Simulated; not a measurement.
# Starting-point dependence of the GW gap of GaAs (F-43m)

Aim: G0W0 for GaAs (F-43m) on several starting functionals, at one mesh, band count and screening cutoff.

Calculated with an electronic-structure code; G0W0 on several functionals, plane waves, PAW.

In doubt: masses and optical values from hybrid runs of this build are listed as unsure (step 4), which bears on the screening that GW takes from such a start.

## (1) The structure

The structure is cubic, space group F-43m (No. 216). Conventional cell: a = 5.654 Å, b = 5.654 Å, c = 5.654 Å, α = 90.00°, β = 90.00°, γ = 90.00°. Ga has 4 As at 2.45 Å nearest. Nearest to As lie 4 Ga at 2.45 Å. Farther neighbours are not listed.

The cell and positions come from the Crystallography Open Database and are kept as given unless a step says otherwise. The default PAW set here is soft_1. Its files were made with PBE.

## (2) G0W0 on PBE

G0W0 replaces the xc potential by the self-energy, built once from these orbitals. Only a window of levels is corrected, while the sums run over the empty bands that the input names.

This step: G0W0 on PBE, plane waves, PAW.

Input file input.yaml:

```yaml
crystal:
  lattice:
    - [0.0, 2.82685, 2.82685]
    - [2.82685, 0.0, 2.82685]
    - [2.82685, 2.82685, 0.0]
  atoms:
    - { symbol: Ga, position: [0.0, 0.0, 0.0] }
    - { symbol: As, position: [0.25, 0.25, 0.25] }
kpoints:
  mp_grid: { grid: [6, 6, 6] }
hamiltonian:
  xc: pbe
  pseudopotentials: { kind: paw, paw: { folder: "./paw" } }
scf:
  occupations: { method: fixed }
gw:
  n_empty_bands: 134
  ecut_chi: 120
  qp_bands: [v2, c2]
  qp_kpoints: band_edges
  screening: { model: contour_deformation }
```

The run is started by

```sh
> dft run input.yaml --threads 3 --pin off --max-ram 92160MiB --backend cuda --events-out ev --progress --plain --runs-dir out --devices 1 --max-vram 13GiB
```

Numbers of over 12 decimals in the logs are rounded to 6 here.

Log:

```text
GPUs: using 1 of 1 available (devices: 1).
Engine: dft, x86_64-unknown-linux-gnu
Pseudopotentials: kind: paw
Pseudopotential: Ga, paw, valence charge 13, recommended cutoff 420 eV (normal), <dir>
Pseudopotential: As, paw, valence charge 15, recommended cutoff 420 eV (normal), <dir>
Functional definition: PBE
  parameter kappa = 0.804
  parameter beta = 0.066725
  exchange = pbe_x(kappa = kappa, mu = beta*pi^2/3)
  correlation = pbe_c(beta = beta)
device memory: the entry about to start is reckoned to put 0.5 GiB on a device that reports 76.5 GiB free (of which the cap on the GPU budget leaves the run 13.0 GiB)
GPU FFT provider: cuFFT
GPU libraries: cuBLAS 13.8.2, cuFFT 12.4.0, cuSOLVER 12.3.4
Crystal: 2 atoms, lattice volume = 45.179 Å³
Basis set: ecut = 420 eV, 893 PW (Γ)
Bands: 18, of which v1, the nominal top of the filled ones, is band 14 counted from 1 (13 counted from 0)
Symmetry: 24 space group operations
Space group: F-43m (ITA 216), of the structure as read, at distance tolerance 3.6e-5 Å
k-points: 16 of 216 (time reversal used)
Non-local potential: Ga, projectors of the file, l = 0: 2, l = 1: 2, l = 2: 3, l = 3: 1
Non-local potential: As, projectors of the file, l = 0: 2, l = 1: 2, l = 2: 3, l = 3: 1
PAW form: soft (Blöchl's): semilocal exchange-correlation on the pseudo side does not see the compensation charge
PAW one-centre angular grid: Ga, 590 points (default); XC on 64 Gauss nodes
PAW one-centre angular grid: As, 590 points (default); XC on 64 Gauss nodes
Initial density: superposition of atomic densities (chi_scale 0.1, normalization cell, long waves kept (reshape's long-wave potential 0.00 eV rms))
Initial wavefunctions: pseudopotential atomic-orbital guess
GPU buffer pool allocated for 19683 grid points (all kernels)
GPU transforms: local potential and band sums: pruned to the plane-wave sphere, on 25×27×27
Functional: x = pbe(κ = 0.804, μ = 0.219515), c = pbe(β = 0.066725)
SCF iter   1: F=—  HF=-8639.912317 eV  |F-HF|=—  |Δ(HF+E_count)|=         —  Δρ=4.43e-2  dr2=4.96e-1  ethr=3.10e-3  ⟨swp⟩=4.5  Hψ=1239  notcnv=0  defer=24
preconditioner: auto → none  [insulator: Δε(μ)=0.521 eV  Ē_g=15.728 eV  n_scr=14 (ndim 8)  ℏωp=23.4 eV  f_vac=0.001  ε∞_Penn≈3.2]
SCF iter   2: F=—  HF=-8639.839416 eV  |F-HF|=—  |Δ(HF+E_count)|=   7.29e-2  Δρ=1.89e-2  dr2=9.00e-2  ethr=1.77e-3  ⟨swp⟩=2.0  Hψ=454  notcnv=0  defer=26
SCF iter   3: F=—  HF=-8639.834101 eV  |F-HF|=—  |Δ(HF+E_count)|=   5.31e-3  Δρ=6.13e-3  dr2=9.70e-3  ethr=3.22e-4  ⟨swp⟩=2.1  Hψ=475  notcnv=0  defer=26
SCF iter   4: F=—  HF=-8639.826188 eV  |F-HF|=—  |Δ(HF+E_count)|=   7.91e-3  Δρ=9.50e-4  dr2=1.37e-4  ethr=3.46e-5  ⟨swp⟩=2.2  Hψ=475  notcnv=0  defer=27
SCF iter   5: F=—  HF=-8639.826289 eV  |F-HF|=—  |Δ(HF+E_count)|=   1.01e-4  Δρ=2.45e-4  dr2=1.83e-5  ethr=4.90e-7  ⟨swp⟩=2.0  Hψ=542  notcnv=0  defer=27
SCF iter   6: F=—  HF=-8639.826293 eV  |F-HF|=—  |Δ(HF+E_count)|=   4.42e-6  Δρ=7.62e-5  dr2=1.38e-6  ethr=6.54e-8  ⟨swp⟩=2.0  Hψ=512  notcnv=0  defer=24
SCF iter   7: F=-8639.826293 eV  HF=-8639.826293 eV  |F-HF|=1.51e-8  |Δ(HF+E_count)|=   6.87e-8  Δρ=1.05e-5  dr2=3.92e-8  ethr=3.57e-10  ⟨swp⟩=4.2  Hψ=1320  notcnv=0
SCF 1 converged in 7 iterations: F = -8639.826293 eV  dr2 = 3.92e-8
  greatest PAW one-centre occupation: 0.999 electrons in one spin orbital (limit 2), on the As atom at site 1 (counted from 0), in its partial waves of l = 2
device memory: the entry about to start is reckoned to put 0.6 GiB on a device that reports 74.2 GiB free (of which the cap on the GPU budget leaves the run 13.0 GiB)
NSCF: frozen V_eff on 16 k-points, pencils in batches of 32, up to order 72
the band table was solved once the SCF had ended and its energy, with any forces and stress, was formed, with the checks that follow a solve (1670 applications of the Hamiltonian). They found nothing against the state; the energy, forces and stress were not computed again (output.eigenvalues in the input reference)
device memory: the entry about to start is reckoned to put 2.5 GiB on a device that reports 72.6 GiB free (of which the cap on the GPU budget leaves the run 13.0 GiB)
NSCF: frozen V_eff on 16 k-points
G₀W₀ screening: q 1/16
[... further progress lines ...]
device memory: the entry about to start is reckoned to put 0.3 GiB on a device that reports 73.7 GiB free (of which the cap on the GPU budget leaves the run 13.0 GiB)
NSCF: frozen V_eff on 1 k-points
device memory: the entry about to start is reckoned to put 0.3 GiB on a device that reports 73.8 GiB free (of which the cap on the GPU budget leaves the run 13.0 GiB)
NSCF: frozen V_eff on 1 k-points
SCF converged after 7 iterations
Free energy (F): -8639.826293 eV
Harris-Foulkes:  -8639.826293 eV  (|F-HF|=1.51e-8)
Internal energy: -8639.826293 eV  (E = F + TS)
E sigma→0 (E₀):  -8639.826293 eV
Fermi energy:    7.933069 eV
--- Per-component energies (eV) ---
  E_band       = -319.052662
  E_kinetic    = 210.016427
  E_local      = -3658.500103  (includes V_loc(G=0)·N_el)
  E_nonlocal   = -486.159870
  E_hartree    = 2132.557420
  E_xc         = -133.989272
  E_vxc        = -130.083911  (∫ρ·V_xc dr)
  E_paw        = -4005.022870  (= ΣΔE_a)
  E_vpaw       = -519.429843  (= ΣTr[D̂ρ^β])
  E_aug_tail   = -0.000239  (compensation charges beyond the density's cutoff)
  E_ewald      = -2698.727786
  E_smearing   = -0.000000  (= −TS)
  E_closure    = 0.000000  (closes the sum)
  Σ components = -8639.826293   (vs F -8639.826293, Δ=0.00e0)
--- Band table (eV; the first three rows and the last of 16) ---
  k-point 0: bands = [... 10 lower, -4.7939, 7.9331, 7.9331, 7.9331, 8.4491, 11.6676, 11.6676, 11.6676]
  k-point 1: bands = [... 10 lower, -4.4733, 5.2230, 7.5527, 7.5527, 9.5664, 12.2146, 12.2146, 12.6171]
  k-point 2: bands = [... 10 lower, -3.6463, 2.5585, 7.0068, 7.0068, 9.1504, 12.6339, 12.6339, 15.1832]
  k-point 15: bands = [... 10 lower, -2.2491, 1.2558, 4.5909, 4.7343, 11.2099, 11.3881, 15.0493, 15.3507]
--- G₀W₀: contour deformation, 8 samples at zero and on the imaginary axis and 2 off it, 216 q-points, 134 empty bands' worth ---
  eigenvalues of the whole cell's RPA ε∞ on this k-mesh (on a slab, of 1 + 4πα/V) = 50.1085, 50.1085, 50.1085; static W/v taken at q = 0 is 0.019957
  bands read: the sum over 148 bands ends inside a degenerate multiplet in 5 slots, whose members it reads at an even weight; the widest, k=0: bands 148 to 150 (counted from 1) at 1/3 each
  gw.qp_kpoints: band_edges: 8 of 16 stored k-points solved, in 1 pass; an edge of the gap read off the rows below is read off those points alone
    valence top: of the k-points left out ik 8 came nearest to being solved in a further pass, in band 14 (counted from 1, as in the quasiparticle table): it holds the edge there only if its correction is more favourable than any solved in that band by at least 0.527 eV; those differ by 0.096 eV
    conduction bottom: of the k-points left out ik 10 came nearest to being solved in a further pass, in band 15 (counted from 1, as in the quasiparticle table): it holds the edge there only if its correction is more favourable than any solved in that band by at least 0.886 eV; those differ by 0.454 eV
    ik  band        ε_KS         Σx   Σc(E_QP)       V_xc       Z   E_QP_lin       E_QP  E_QP is
     0    13      7.9331   -16.8657     1.0864   -15.3218  0.7492     7.4558     7.4755  root
     0    14      7.9331   -16.8657     1.0864   -15.3218  0.7492     7.4558     7.4755  root
     0    15      8.4491   -12.0394    -3.6950   -16.0455  0.7607     8.7661     8.7602  root
     0    16     11.6676    -7.8370    -4.2899   -12.1900  0.7452    11.7309    11.7307  root
     1    13      7.5527   -16.5279     1.1818   -14.8767  0.7470     7.0611     7.0833  root
     1    14      7.5527   -16.5279     1.1818   -14.8767  0.7470     7.0611     7.0833  root
     1    15      9.5664   -10.4272    -3.7865   -14.3934  0.7566     9.7478     9.7462  root
     1    16     12.2146    -7.9984    -4.4533   -12.5239  0.7390    12.2871    12.2868  root
     2    13      7.0068   -16.3217     1.4047   -14.4264  0.7426     6.4876     6.5163  root
     2    14      7.0068   -16.3217     1.4047   -14.4264  0.7426     6.4876     6.5163  root
     2    15      9.1504    -9.7922    -3.7447   -13.6743  0.7604     9.2886     9.2877  root
     2    16     12.6339    -7.5851    -4.5699   -12.2005  0.7355    12.6794    12.6793  root
     3    13      6.7917   -16.2821     1.5011   -14.2830  0.7407     6.2616     6.2937  root
     3    14      6.7917   -16.2821     1.5011   -14.2830  0.7407     6.2616     6.2937  root
     3    15      8.9341    -9.8476    -3.6858   -13.6583  0.7614     9.0598     9.0590  root
     3    16     12.5740    -7.3305    -4.5197   -11.8709  0.7374    12.5946    12.5946  root
     4    13      6.9212   -16.0576     1.3764   -14.1913  0.7420     6.4029     6.4314  root
     4    14      6.9212   -16.0576     1.3764   -14.1913  0.7420     6.4029     6.4314  root
     4    15     10.4480    -8.9879    -3.9815   -13.0592  0.7517    10.5382    10.5378  root
     4    16     11.0504    -9.5538    -4.0659   -13.7194  0.7506    11.1506    11.1502  root
     6    13      5.2998   -15.6103     1.8935   -13.2170  0.7224     4.7659     4.7999  root
     6    14      6.2945   -15.9878     1.6761   -13.8014  0.7356     5.7443     5.7842  root
     6    15     10.2603    -9.1968    -3.9341   -13.2070  0.7548    10.3367    10.3365  root
     6    16     12.3998    -7.6551    -4.5381   -12.2247  0.7371    12.4314    12.4313  root
     9    13      5.7084   -15.7545     1.8990   -13.3123  0.7275     5.1389     5.1652  root
     9    14      5.7084   -15.7545     1.8990   -13.3123  0.7275     5.1389     5.1652  root
     9    15      9.5099    -7.6302    -3.7049   -11.2685  0.7639     9.4436     9.4433  root
     9    16     10.5787    -7.7081    -4.0683   -11.7607  0.7561    10.5631    10.5631  root
    12    13      5.2564   -15.6704     2.0971   -13.0194  0.7208     4.6745     4.7025  root
    12    14      5.2564   -15.6704     2.0971   -13.0194  0.7208     4.6745     4.7025  root
    12    15      9.3994    -6.8910    -3.7166   -10.4650  0.7675     9.2578     9.2569  root
    12    16      9.5941    -8.1810    -3.7542   -11.9072  0.7615     9.5661     9.5661  root
```

Run time: 21 s. Hardware: 1 × NVIDIA H100 80GB HBM3 (shared by 6 runs) with 3 threads of AMD EPYC 7R13 (Zen 3), shared host; peak memory 1.1 GiB.

Numbers from this step:

* bands summed: 148
* RPA ε∞ on this mesh (eigenvalues): 50.11, 50.11, 50.11
* plane waves in the screening matrix: 137
* q-points in the mesh: 216
* G0W0 gap on the mesh: 1.285 eV
* k of the valence top: 0, 0, 0
* k of the conduction bottom: 0, 0, 0
* starting gap on the mesh: 0.5160 eV
* Z at the valence top: 0.7492
* Z at the conduction bottom: 0.7607
* least direct G0W0 gap on the computed points: 1.285 eV

The gap on the mesh goes from 0.52 eV to 1.28 eV, a correction of +0.77 eV. Between the two edge states, bare exchange in place of the xc potential would open the gap by 5.55 eV, and correlation takes back 4.78 eV.

## (3) G0W0 on r2SCAN

The same correction from a different start measures what one shot leaves open.

This step: G0W0 on r2SCAN, plane waves, PAW.

Changes to input.yaml since step 2:

```diff
@@ -11,3 +11,3 @@
 hamiltonian:
-  xc: pbe
+  xc: r2scan
   pseudopotentials: { kind: paw, paw: { folder: "./paw" } }
```

Log:

```text
GPUs: using 1 of 1 available (devices: 1).
[...]
GPU FFT provider: cuFFT
GPU libraries: cuBLAS 13.8.2, cuFFT 12.4.0, cuSOLVER 12.3.4
Crystal: 2 atoms, lattice volume = 45.179 Å³
Basis set: ecut = 500 eV, 1139 PW (Γ), exchange–correlation on 120×120×120 points (64 copies of the dense FFT grid, shifted against one another)
Bands: 18, of which v1, the nominal top of the filled ones, is band 14 counted from 1 (13 counted from 0)
[... 1 set-up line as in the run before ...]
[...]
k-points: 16 of 216 (time reversal used)
[...]
GPU buffer pool allocated for 27000 grid points (all kernels)
[...]
iter 1 solved again at ethr=2.05e-3 eV; its pass at ethr=3.10e-3 eV (dr2=5.75e-1 eV) is discarded
[...]
SCF iter   7: F=-8655.752814 eV  HF=-8655.752814 eV  |F-HF|=1.18e-8  |Δ(HF+E_count)|=   5.29e-7  Δρ=8.26e-6  dr2=2.10e-8  dr2_τ=7.92e-10  ethr=3.57e-10  ⟨swp⟩=5.3  Hψ=1202  notcnv=0
SCF 1 converged in 7 iterations: F = -8655.752814 eV  dr2 = 2.10e-8
[...]
NSCF: frozen V_eff on 16 k-points, pencils in batches of 32, up to order 72
[...]
NSCF: frozen V_eff on 16 k-points
G₀W₀ screening: q 1/16
[... further progress lines ...]
[...]
SCF converged after 7 iterations
Free energy (F): -8655.752814 eV
[...]
Internal energy: -8655.752814 eV  (E = F + TS)
E sigma→0 (E₀):  -8655.752814 eV
Fermi energy:    7.682218 eV
[...]
--- Band table (eV; the first three rows and the last of 16) ---
  k-point 0: bands = [... 10 lower, -5.5216, 7.6822, 7.6822, 7.6822, 8.7006, 11.7318, 11.7318, 11.7318]
  k-point 1: bands = [... 10 lower, -5.1838, 4.9926, 7.2906, 7.2906, 9.7112, 12.3012, 12.3012, 12.7931]
  k-point 2: bands = [... 10 lower, -4.3152, 2.1946, 6.7224, 6.7224, 9.2790, 12.7407, 12.7407, 15.4827]
  k-point 15: bands = [... 10 lower, -2.8502, 0.8430, 4.2355, 4.3901, 11.2989, 11.4917, 15.3354, 15.6275]
[...]
0    13      7.6822   -16.9745     1.0554   -15.6351  0.7740     7.3964     7.3982  root
     0    14      7.6822   -16.9745     1.0554   -15.6351  0.7740     7.3964     7.3982  root
     0    15      8.7006   -11.7549    -3.7403   -15.7669  0.7847     8.9740     8.9724  root
     0    16     11.7318    -7.7943    -4.1848   -12.1173  0.7718    11.8705    11.8700  root
     1    13      7.2906   -16.6404     1.1404   -15.2056  0.7718     6.9941     6.9961  root
     1    14      7.2906   -16.6404     1.1404   -15.2056  0.7718     6.9941     6.9961  root
     1    15      9.7112   -10.2610    -3.8063   -14.2844  0.7811     9.9293     9.9282  root
     1    16     12.3012    -7.9461    -4.3397   -12.4203  0.7647    12.4361    12.4357  root
[...]
12    13      4.9064   -15.7465     1.9793   -13.4167  0.7464     4.5520     4.5559  root
    12    14      4.9064   -15.7465     1.9793   -13.4167  0.7464     4.5520     4.5559  root
    12    15      9.4432    -6.8100    -3.6615   -10.3927  0.7921     9.3645     9.3644  root
    12    16      9.6401    -8.1445    -3.6996   -11.9052  0.7862     9.7012     9.7011  root
```

Run time: 24 s. Hardware: 1 × NVIDIA H100 80GB HBM3 (shared by 6 runs) with 3 threads; peak memory 1.2 GiB.

This step gave:

| Property | Result |
| --- | --- |
| bands summed | 148 |
| RPA ε∞ on this mesh (eigenvalues) | 17.33, 17.33, 17.33 |
| plane waves in the screening matrix | 137 |
| q-points in the mesh | 216 |
| G0W0 gap on the mesh | 1.574 eV |
| k of the valence top | 0, 0, 0 |
| k of the conduction bottom | 0, 0, 0 |
| starting gap on the mesh | 1.018 eV |
| Z at the valence top | 0.7740 |
| Z at the conduction bottom | 0.7847 |
| least direct G0W0 gap on the computed points | 1.574 eV |

Against the run with 6×6×6 mesh, 134 empty bands, screening to 120 eV on PBE, the gap moves by +0.29 eV, while the start moved by +0.50 eV.

## (4) G0W0 on HSE06

This step: G0W0 on HSE06, plane waves, PAW.

Changes to input.yaml since step 3:

```diff
@@ -11,3 +11,3 @@
 hamiltonian:
-  xc: r2scan
+  xc: hse06
   pseudopotentials: { kind: paw, paw: { folder: "./paw" } }
```

Log:

```text
GPUs: using 1 of 1 available (devices: 1).
[...]
davidson cushion auto → on  (no smearing: the cushion is to keep the highest requested band from converging to the state above it; pin scf.eigensolver.cushion to override)
[...]
GPU FFT provider: cuFFT
GPU libraries: cuBLAS 13.8.2, cuFFT 12.4.0, cuSOLVER 12.3.4
Crystal: 2 atoms, lattice volume = 45.179 Å³
Basis set: ecut = 420 eV, 893 PW (Γ)
[...]
1    15      9.9772    -9.9919    -3.7644   -13.7985  0.7971    10.0194    10.0194  root
     1    16     12.6400    -7.7292    -4.2306   -11.8641  0.7812    12.5445    12.5442  root
[...]
12    13      4.6087   -15.6553     1.8602   -13.5965  0.7651     4.4093     4.4100  root
    12    14      4.6087   -15.6553     1.8602   -13.5965  0.7651     4.4093     4.4100  root
    12    15      9.5793    -6.5770    -3.6107   -10.0163  0.8068     9.4083     9.4079  root
    12    16      9.8440    -7.7900    -3.6458   -11.3452  0.8019     9.7534     9.7533  root
[key lines of the parts left out:]
Free energy (F): -8641.596583 eV
Fermi energy:    7.519891 eV
```

Elapsed: 38 s, on 1 × NVIDIA H100 80GB HBM3 (shared by 6 runs) with 3 threads; peak memory 1.4 GiB.

Numbers from this step:

| Item | Value |
| --- | --- |
| bands summed | 148 |
| RPA ε∞ on this mesh (eigenvalues) | 12.42, 12.42, 12.42 |
| plane waves in the screening matrix | 137 |
| G0W0 gap on the mesh | 1.773 eV |
| k of the valence top | 0, 0, 0 |
| k of the conduction bottom | 0, 0, 0 |
| starting gap on the mesh | 1.421 eV |
| least direct G0W0 gap on the computed points | 1.773 eV |

Against the run with 6×6×6 mesh, 134 empty bands, screening to 120 eV on r2SCAN, the gap moves by +0.20 eV, while the start moved by +0.40 eV.

## (5) Side by side

All on the 6×6×6 mesh with 134 empty bands and screening to 120 eV. Times are wall times on 1 × NVIDIA H100 80GB HBM3 (shared by 6 runs) with 3 threads of AMD EPYC 7R13 (Zen 3), shared host, good to a factor of about two.

```csv
start,starting gap (eV),shift (eV),G0W0 gap (eV),RPA ε∞ (harmonic mean),"Z (valence, conduction)",time
PBE,0.52,+0.77,1.28,50.11,"0.75, 0.76",21 s
r2SCAN,1.02,+0.56,1.57,17.33,"0.77, 0.78",24 s
HSE06,1.42,+0.35,1.77,12.42,"0.79, 0.80",38 s
```

How the two edges are built up, in eV (the quasiparticle level is the starting level plus Σx plus Σc less Vxc):

```csv
run,edge,start,Σx,Σc,Vxc,Z,QP
PBE,valence top,7.93,-16.87,1.09,-15.32,0.75,7.48
PBE,conduction bottom,8.45,-12.04,-3.69,-16.05,0.76,8.76
r2SCAN,valence top,7.68,-16.97,1.06,-15.64,0.77,7.40
r2SCAN,conduction bottom,8.70,-11.75,-3.74,-15.77,0.78,8.97
HSE06,valence top,7.52,-16.77,1.00,-15.53,0.79,7.29
HSE06,conduction bottom,8.94,-11.46,-3.70,-15.29,0.80,9.07
```

For a hybrid start, Vxc holds its share of exact exchange.

## (6) Outcome

```yaml
g0w0_pbe: 1.28 eV (start 0.52 eV)
g0w0_r2scan: 1.57 eV (start 1.02 eV)
g0w0_hse06: 1.77 eV (start 1.42 eV)
known_limits: not at the basis limit; mesh may overstate the screening; no spin-orbit coupling; coarse k mesh
```

**Reading.** The starting gaps span 0.90 eV and the G0W0 gaps 0.49 eV. Between PBE and HSE06, 0.49 eV of the 0.90 eV survives, 54 %. HSE06 screens less than PBE (ε∞ 12.42 against 50.11). Of the 0.49 eV by which its G0W0 gap is higher, the correlation part gives +0.07 eV, and exchange with the one-particle terms, which follow the orbitals, +0.42 eV. The smallest correction, +0.35 eV, is on HSE06, the start nearest to reproducing itself. Bands and cutoff are finite, so the gap is not at the basis limit. The miss can reach some tenths of an eV and take either sign; the mesh is an error of its own. The 6×6×6 mesh is coarse for this cell (its supercell is 24 Å along the shortest edge). The RPA ε∞ on it, from the PBE start, is 50.11; such meshes misread the long-range screening, most where the gap is narrow. For the PBE start: The RPA ε∞ on this mesh reaches over 25; with a narrow direct gap a coarse mesh can overstate it, and the correction is then too small. The many-body steps are scalar-relativistic: spin-orbit coupling is not in them.

[Paths, hosts, dates, memory and timing lines, banners, echoed tables and standing remarks are left out of the program output.]

[Logs are printed without paths, hosts, clocks, repeated set-up lines and the standing remarks that a program may print on its own settings, such as how far it seeks lower states.]

[Runs of the session that timed out or met a known fault of the program may be left out.]

[Cells called generated may have been cut or substituted from an entry of the Crystallography Open Database or the Materials Project.]

[Hosts, paths, dates, database ids (printed as entryN), source tags and the programs' standing remarks are cut or masked in the printed files.]
